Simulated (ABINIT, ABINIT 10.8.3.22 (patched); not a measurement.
# Completion of the band sum in GW: MgO (Fm-3m)

Wanted: gap and time of MgO (Fm-3m) with truncated and completed band sums.

Method: PBE and many-body steps on it, plane waves, in ABINIT 10.8.3.22 (patched build).

### Step 1. Starting point

The structure is cubic, space group Fm-3m (No. 225). Conventional cell: a = 4.194 Å, b = 4.194 Å, c = 4.194 Å, α = 90.00°, β = 90.00°, γ = 90.00°. Nearest to Mg lie 6 O at 2.10 Å. Nearest to O lie 6 Mg at 2.10 Å. Farther neighbours and most contacts between anions are not listed.

Structure file:

```cif
data_structure
_symmetry_space_group_name_H-M 'Fm-3m'
_symmetry_Int_Tables_number 225
_cell_length_a 4.1940
_cell_length_b 4.1940
_cell_length_c 4.1940
_cell_angle_alpha 90.000
_cell_angle_beta 90.000
_cell_angle_gamma 90.000
_cell_volume 73.77
loop_
_atom_site_label
_atom_site_type_symbol
_atom_site_symmetry_multiplicity
_atom_site_Wyckoff_symbol
_atom_site_fract_x
_atom_site_fract_y
_atom_site_fract_z
_atom_site_occupancy
Mg1 Mg 4 a 0.00000 0.00000 0.00000 1
O1 O 4 b 0.50000 0.00000 0.00000 1
```

The cell and positions are those that the Materials Project relaxed with its own functionals (PBE, PBE+U or r2SCAN), kept fixed.

### Step 2. Empty states on the mesh, 4×4×4 mesh, 37 bands

This step: ABINIT 10.8.3.22 (patched build); DFT, PBE, plane waves, norm-conserving pseudopotentials.

The sums over transitions need many empty states on a uniform mesh; this step solves for them.

The input, run.abi:

```
acell 3*1.0 Angstrom
rprim 
  -0.000000000000 2.097001392700 2.097001392700
  2.097001392700 -0.000000000000 2.097001392700
  2.097001392700 2.097001392700 -0.000000000000
ntypat 2
znucl 12 8
natom 2
typat 1 2
xred 
  0.000000000000 0.000000000000 0.000000000000
  0.500000000000 0.500000000000 0.500000000000
pp_dirpath "pseudos"
pseudos "Mg.upf, O.upf"
ecut 38
ngkpt 4 4 4
nshiftk 1
shiftk 0 0 0
kptopt 1
chksymbreak 0
iscf -2
irdden 1
istwfk *1
nband 37
nbdbuf 4
tolwfr 1e-09
nstep 60
prtvol 0
indata_prefix "in"
outdata_prefix "out"
tmpdata_prefix "tmp"
```

Launch:

```
abinit run.abi > log
```

Numbers of over 12 decimals in the logs are rounded to 6 here.

What it wrote:

```text
.Version 10.8.3.22 of ABINIT. v10.8.2 released Aug 2026.

 Symmetries : space group Fm -3 m (#225); Bravais cF (face-center cubic)
[... echo of the input left out ...]
== DATASET  1 ==================================================================
-   mpi_nproc: 1, omp_nthreads: -1 (-1 if OMP is not activated)

--- !DatasetInfo
iteration_state: {dtset: 1, }
dimensions: {natom: 2, nkpt: 8, mband: 37, nsppol: 1, nspinor: 1, nspden: 1, mpw: 1411, }
cutoff_energies: {ecut:  38.0, pawecutdg:  -1.0, }
[...]
1.08114    1.08114    1.59906    1.59906    1.59906    1.62719    2.05588    2.05588
   2.05588    2.25286    2.25286    2.28687    2.28687    2.28687    2.43490    2.62740
   2.62740    2.86865    2.86878    2.86890    2.91451
 prteigrs : prtvol=0 or 1, do not print more k-points.

== END DATASET(S) ==============================================================
================================================================================

 -outvars: echo values of variables after computation  --------
            nband          37
             nkpt           8
          spgroup         225
 [... the other variables as echoed above ...]

 Calculation completed.
```

Elapsed: 6 s, on 1 MPI rank of Arm Neoverse V1, shared host; peak memory 0.06 GiB.

This step gave:

* gap: 4.895 eV
* k of the valence top: 0, 0, 0
* k of the conduction bottom: 0, 0, 0
* least direct gap: 4.895 eV
* k points computed: 8
* lowest point of the top converged band, above the valence top: 60.2574 eV

On this mesh the gap is 4.895 eV.

The density comes from a self-consistent run that is not shown.

### Step 3. Screening, 4×4×4 mesh, 33 bands, screening to 152.4 eV

The RPA dielectric matrix is built and inverted for each q.

This step: RPA screening on PBE, plane waves, norm-conserving pseudopotentials.

Edit run.abi of step 2 so:

```diff
@@ -20,10 +20,11 @@
 chksymbreak 0
-iscf -2
-irdden 1
 istwfk *1
-nband 37
-nbdbuf 4
-tolwfr 1e-09
-nstep 60
-prtvol 0
+occopt 1
+irdwfk 1
+optdriver 3
+nband 33
+ecuteps 5.6
+inclvkb 2
+awtr 1
+symchi 1
 indata_prefix "in"
```

Launch:

```
abinit run.abi > log
```

What it wrote:

```text
.Version 10.8.3.22 of ABINIT. v10.8.2 released Aug 2026.

 Symmetries : space group Fm -3 m (#225); Bravais cF (face-center cubic)
[... echo of the input left out ...]
== DATASET  1 ==================================================================
-   mpi_nproc: 1, omp_nthreads: -1 (-1 if OMP is not activated)

--- !DatasetInfo
iteration_state: {dtset: 1, }
dimensions: {natom: 2, nkpt: 8, mband: 33, nsppol: 1, nspinor: 1, nspden: 1, mpw: 1411, }
cutoff_energies: {ecut:  38.0, pawecutdg:  -1.0, }
electrons: {nelect:   1.60000000E+01, charge:   0.00000000E+00, occopt:   1.00000000E+00, tsmear:   1.00000000E-02, }

 SCREENING: Calculation of the susceptibility and dielectric matrices

 Based on a program developped by R.W. Godby, V. Olevano, G. Onida, and L. Reining.
 Incorporated in ABINIT by V. Olevano, G.-M. Rignanese, and M. Torrent.
.Using double precision arithmetic ; gwpc =  8

[... cell and pseudopotentials left out ...]
--------------------------------------------------------------------------------

 ==== K-mesh for the wavefunctions ====
 Number of points in the irreducible wedge :     8
[... list of points left out ...]
 Together with 48 symmetry operations and time-reversal symmetry
 yields    64 points in the full Brillouin Zone.

 ==== Q-mesh for the screening function ====
 Number of points in the irreducible wedge :     8
[... list of points left out ...]
 Together with 48 symmetry operations and time-reversal symmetry
 yields    64 points in the full Brillouin Zone.

 setmesh: FFT mesh size selected  =    24x   24x   24
          total number of points  =        13824

 vcoul_init : cutoff-mode = AUXILIARY_FUNCTION
 q-points for optical limit:   1
     1)      0.000010    0.000020    0.000030

- screening: taking advantage of time-reversal symmetry
- Maximum band index for partially occupied states nbvw = 8
- Remaining bands to be divided among processors   nbcw = 25
- Number of bands treated by each node ~25

 Number of electrons calculated from density =   16.0000; Expected =   16.0000
 average of density, n =  0.128557
 r_s =    1.2291
 omega_plasma =   34.5863 [eV]

 calculating chi0 at frequencies [eV] :
  1    0.000000E+00    0.000000E+00
  2    0.000000E+00    3.458631E+01

--------------------------------------------------------------------------------
  q-point number  1        q = ( 0.000000, 0.000000, 0.000000) [r.l.u.]
--------------------------------------------------------------------------------
[... chi0 elements left out ...]
 For q-point:  0.000010 0.000020 0.000030
  dielectric constant =   3.1896
  dielectric constant without local fields =   3.3956

  Average fulfillment of the sum rule on Im[epsilon] for q-point    1 :     36.86  [%]
[... wings left out ...]
  q-point number  2        q = ( 0.250000, 0.000000, 0.000000) [r.l.u.]
--------------------------------------------------------------------------------
[... chi0 elements left out ...]
  Average fulfillment of the sum rule on Im[epsilon] for q-point    2 :     54.84  [%]

 [... 6 further q-points ...]
```

It took 7.8 s on 1 MPI rank; peak memory 0.12 GiB.

Numbers from this step:

```yaml
eps_infinity_with_local_fields_on_this_mesh_along_the_program_s_q_direction: 3.190
the_same_without_local_fields: 3.396
plasma_frequency: 34.59 eV
plane_waves_in_the_screening_matrix: 65
```

Local fields lower ε∞ by 6 %. On a Γ-centred mesh this coarse the value itself is usually too large, while a short band sum pulls it down.

### Step 4. 33 bands

The self-energy is evaluated for the states that the input lists, and the levels follow from it, in one-shot runs by the linearised quasiparticle equation.

This step: G0W0 on PBE, plane waves, norm-conserving pseudopotentials.

Edit run.abi of step 3 so:

```diff
@@ -23,8 +23,15 @@
 irdwfk 1
-optdriver 3
+optdriver 4
 nband 33
+gwcalctyp 0
+ecutsigx 38
+symsigma 1
+nkptgw 1
+kptgw 
+  0.0000000000 0.0000000000 0.0000000000
+bdgw 
+  6 12
 ecuteps 5.6
-inclvkb 2
-awtr 1
-symchi 1
+irdscr 1
+ppmodel 1
 indata_prefix "in"
```

Launch:

```
abinit run.abi > log
```

What it wrote:

```text
.Version 10.8.3.22 of ABINIT. v10.8.2 released Aug 2026.

 Symmetries : space group Fm -3 m (#225); Bravais cF (face-center cubic)
[... echo of the input left out ...]
== DATASET  1 ==================================================================
-   mpi_nproc: 1, omp_nthreads: -1 (-1 if OMP is not activated)

--- !DatasetInfo
iteration_state: {dtset: 1, }
dimensions: {natom: 2, nkpt: 8, mband: 33, nsppol: 1, nspinor: 1, nspden: 1, mpw: 1411, }
cutoff_energies: {ecut:  38.0, pawecutdg:  -1.0, }
electrons: {nelect:   1.60000000E+01, charge:   0.00000000E+00, occopt:   1.00000000E+00, tsmear:   1.00000000E-02, }

 SIGMA: Calculation of the GW corrections

 Based on a program developped by R.W. Godby, V. Olevano, G. Onida, and L. Reining.
 Incorporated in ABINIT by V. Olevano, G.-M. Rignanese, and M. Torrent.
.Using double precision arithmetic ; gwpc =  8

[... cell and pseudopotentials left out ...]
--------------------------------------------------------------------------------

 ==== K-mesh for the wavefunctions ====
 Number of points in the irreducible wedge :     8
[... list of points left out ...]
 Together with 48 symmetry operations and time-reversal symmetry
 yields    64 points in the full Brillouin Zone.

 ==== Q-mesh for screening function ====
 Number of points in the irreducible wedge :     8
[... list of points left out ...]
 Together with 48 symmetry operations and time-reversal symmetry
 yields    64 points in the full Brillouin Zone.

 vcoul_init : cutoff-mode = AUXILIARY_FUNCTION
 q-points for optical limit:   1
     1)      0.000010    0.000020    0.000030
 setmesh: FFT mesh size selected  =    32x   32x   32
          total number of points  =        32768

 Number of electrons calculated from density =   16.0000; Expected =   16.0000
 average of density, n =  0.128557
 r_s =    1.2291
 omega_plasma =   34.5863 [eV]

 === KS Band Gaps ===
  >>>> For spin  1
   Minimum direct gap =   4.8948 [eV], located at k-point      :   0.0000  0.0000  0.0000
   Fundamental gap    =   4.8948 [eV], Top of valence bands at :   0.0000  0.0000  0.0000
                                       Bottom of conduction at :   0.0000  0.0000  0.0000
 SIGMA fundamental parameters:
 PLASMON POLE MODEL  1
 number of plane-waves for SigmaX                 1411
 number of plane-waves for SigmaC and W             65
 number of plane-waves for wavefunctions          1411
 number of bands                                    33
 number of independent spin polarizations            1
 number of spinorial components                      1
 number of k-points in IBZ                           8
 number of q-points in IBZ                           8
 number of symmetry operations                      48
 number of k-points in BZ                           64
 number of q-points in BZ                           64
 number of frequencies for dSigma/dE                 9
 frequency step for dSigma/dE [eV]                0.25
 number of omega for Sigma on real axis              0
 max omega for Sigma on real axis  [eV]           0.00
 zcut for avoiding poles [eV]                     0.10

 EPSILON^-1 parameters (SCR file):
 dimension of the eps^-1 matrix on file             65
 dimension of the eps^-1 matrix used                65
 number of plane-waves for wavefunctions          1411
 number of bands                                    33
 number of q-points in IBZ                           8
 number of frequencies                               2
 number of real frequencies                          1
 number of imag frequencies                          1

 matrix elements of self-energy operator (all in [eV])

 Perturbative Calculation

--- !SelfEnergy_ee
iteration_state: {dtset: 1, }
kpoint     : [   0.000,    0.000,    0.000, ]
spin       : 1
KS_gap     :    4.895
QP_gap     :    7.007
Delta_QP_KS:    2.112
data: !SigmaeeData |
     Band     E0 <VxcDFT>   SigX SigC(E0)      Z dSigC/dE  Sig(E)    E-E0       E
        6   4.841 -20.158 -25.612   4.366   0.810  -0.234 -21.040  -0.882   3.958
        7   4.841 -20.158 -25.612   4.366   0.810  -0.234 -21.040  -0.882   3.958
        8   4.841 -20.158 -25.612   4.366   0.810  -0.234 -21.040  -0.882   3.958
        9   9.736 -13.556  -8.781  -3.340   0.857  -0.167 -12.326   1.230  10.966
       10  20.877  -9.636  -3.703  -4.227   0.869  -0.151  -8.153   1.484  22.361
       11  20.877  -9.636  -3.703  -4.227   0.869  -0.151  -8.153   1.484  22.361
       12  20.877  -9.636  -3.703  -4.227   0.869  -0.151  -8.153   1.484  22.361

== END DATASET(S) ==============================================================
================================================================================

 -outvars: echo values of variables after computation  --------
           etotal      0.0000000000E+00
            nband          33
             nkpt           8
          spgroup         225
 [... the other variables as echoed above ...]

 Calculation completed.
```

Wall time 2.5 s (1 MPI rank); peak memory 0.13 GiB.

This step gave:

- G0W0 gap on the points computed: 7.008 eV
- starting gap on the mesh: 4.895 eV
- k of the valence top: 0, 0, 0
- k of the conduction bottom: 0, 0, 0
- Z at the valence top: 0.81
- Z at the conduction bottom: 0.857
- least direct G0W0 gap on the computed points: 7.008 eV

The gap on the mesh goes from 4.89 eV to 7.01 eV, a correction of +2.11 eV.

### Step 5. Screening, 4×4×4 mesh, 16 bands, screening to 152.4 eV

This step: RPA screening on PBE, plane waves, norm-conserving pseudopotentials.

Edit run.abi of step 4 so:

```diff
@@ -23,15 +23,8 @@
 irdwfk 1
-optdriver 4
-nband 33
-gwcalctyp 0
-ecutsigx 38
-symsigma 1
-nkptgw 1
-kptgw 
-  0.0000000000 0.0000000000 0.0000000000
-bdgw 
-  6 12
+optdriver 3
+nband 16
 ecuteps 5.6
-irdscr 1
-ppmodel 1
+inclvkb 2
+awtr 1
+symchi 1
 indata_prefix "in"
```

Launch:

```
abinit run.abi > log
```

What it wrote:

```text
.Version 10.8.3.22 of ABINIT. v10.8.2 released Aug 2026.

 Symmetries : space group Fm -3 m (#225); Bravais cF (face-center cubic)
[... echo of the input left out ...]
== DATASET  1 ==================================================================
-   mpi_nproc: 1, omp_nthreads: -1 (-1 if OMP is not activated)

--- !DatasetInfo
iteration_state: {dtset: 1, }
dimensions: {natom: 2, nkpt: 8, mband: 16, nsppol: 1, nspinor: 1, nspden: 1, mpw: 1411, }
cutoff_energies: {ecut:  38.0, pawecutdg:  -1.0, }
electrons: {nelect:   1.60000000E+01, charge:   0.00000000E+00, occopt:   1.00000000E+00, tsmear:   1.00000000E-02, }

 SCREENING: Calculation of the susceptibility and dielectric matrices

 Based on a program developped by R.W. Godby, V. Olevano, G. Onida, and L. Reining.
 Incorporated in ABINIT by V. Olevano, G.-M. Rignanese, and M. Torrent.
.Using double precision arithmetic ; gwpc =  8

[... cell and pseudopotentials left out ...]
--------------------------------------------------------------------------------

 ==== K-mesh for the wavefunctions ====
 Number of points in the irreducible wedge :     8
[... list of points left out ...]
 Together with 48 symmetry operations and time-reversal symmetry
 yields    64 points in the full Brillouin Zone.

 ==== Q-mesh for the screening function ====
 Number of points in the irreducible wedge :     8
[... list of points left out ...]
 Together with 48 symmetry operations and time-reversal symmetry
 yields    64 points in the full Brillouin Zone.

 setmesh: FFT mesh size selected  =    24x   24x   24
          total number of points  =        13824

 vcoul_init : cutoff-mode = AUXILIARY_FUNCTION
 q-points for optical limit:   1
     1)      0.000010    0.000020    0.000030

- screening: taking advantage of time-reversal symmetry
- Maximum band index for partially occupied states nbvw = 8
- Remaining bands to be divided among processors   nbcw = 8
- Number of bands treated by each node ~8

 Number of electrons calculated from density =   16.0000; Expected =   16.0000
 average of density, n =  0.128557
 r_s =    1.2291
 omega_plasma =   34.5863 [eV]

 calculating chi0 at frequencies [eV] :
  1    0.000000E+00    0.000000E+00
  2    0.000000E+00    3.458631E+01

--------------------------------------------------------------------------------
  q-point number  1        q = ( 0.000000, 0.000000, 0.000000) [r.l.u.]
--------------------------------------------------------------------------------
[... chi0 elements left out ...]
 For q-point:  0.000010 0.000020 0.000030
  dielectric constant =   3.1323
  dielectric constant without local fields =   3.3008

  Average fulfillment of the sum rule on Im[epsilon] for q-point    1 :     11.18  [%]
[... wings left out ...]
  q-point number  2        q = ( 0.250000, 0.000000, 0.000000) [r.l.u.]
--------------------------------------------------------------------------------
[... chi0 elements left out ...]
  Average fulfillment of the sum rule on Im[epsilon] for q-point    2 :     30.65  [%]

 [... 6 further q-points ...]
```

It took 3.6 s on 1 MPI rank; peak memory 0.09 GiB.

This step gave:

| Quantity | Value |
| --- | --- |
| ε∞ with local fields, on this mesh, along the program's q direction | 3.132 |
| the same without local fields | 3.301 |
| plasma frequency | 34.59 eV |
| plane waves in the screening matrix | 65 |

[end of part 1 of 2]

[Paths, hosts, dates, memory and timing lines, banners, echoed tables and standing remarks are left out of the program output.]

[Logs are printed without paths, hosts, clocks, repeated set-up lines and the standing remarks that a program may print on its own settings, such as how far it seeks lower states.]

[Runs of the session that timed out or met a known fault of the program may be left out.]

[Hosts, paths, dates, database ids (printed as entryN), source tags and the programs' standing remarks are cut or masked in the printed files.]

[G0W0 gaps are taken among the corrected bands and points alone; a level outside them can change the order at an edge.]

[Where the unnamed code stands beside ABINIT at settings called matched, ABINIT's density can come from a denser mesh and the files from another edition; pairs whose starting gaps differed by over 0.03 eV were left out, so agreement reads better than it is.]
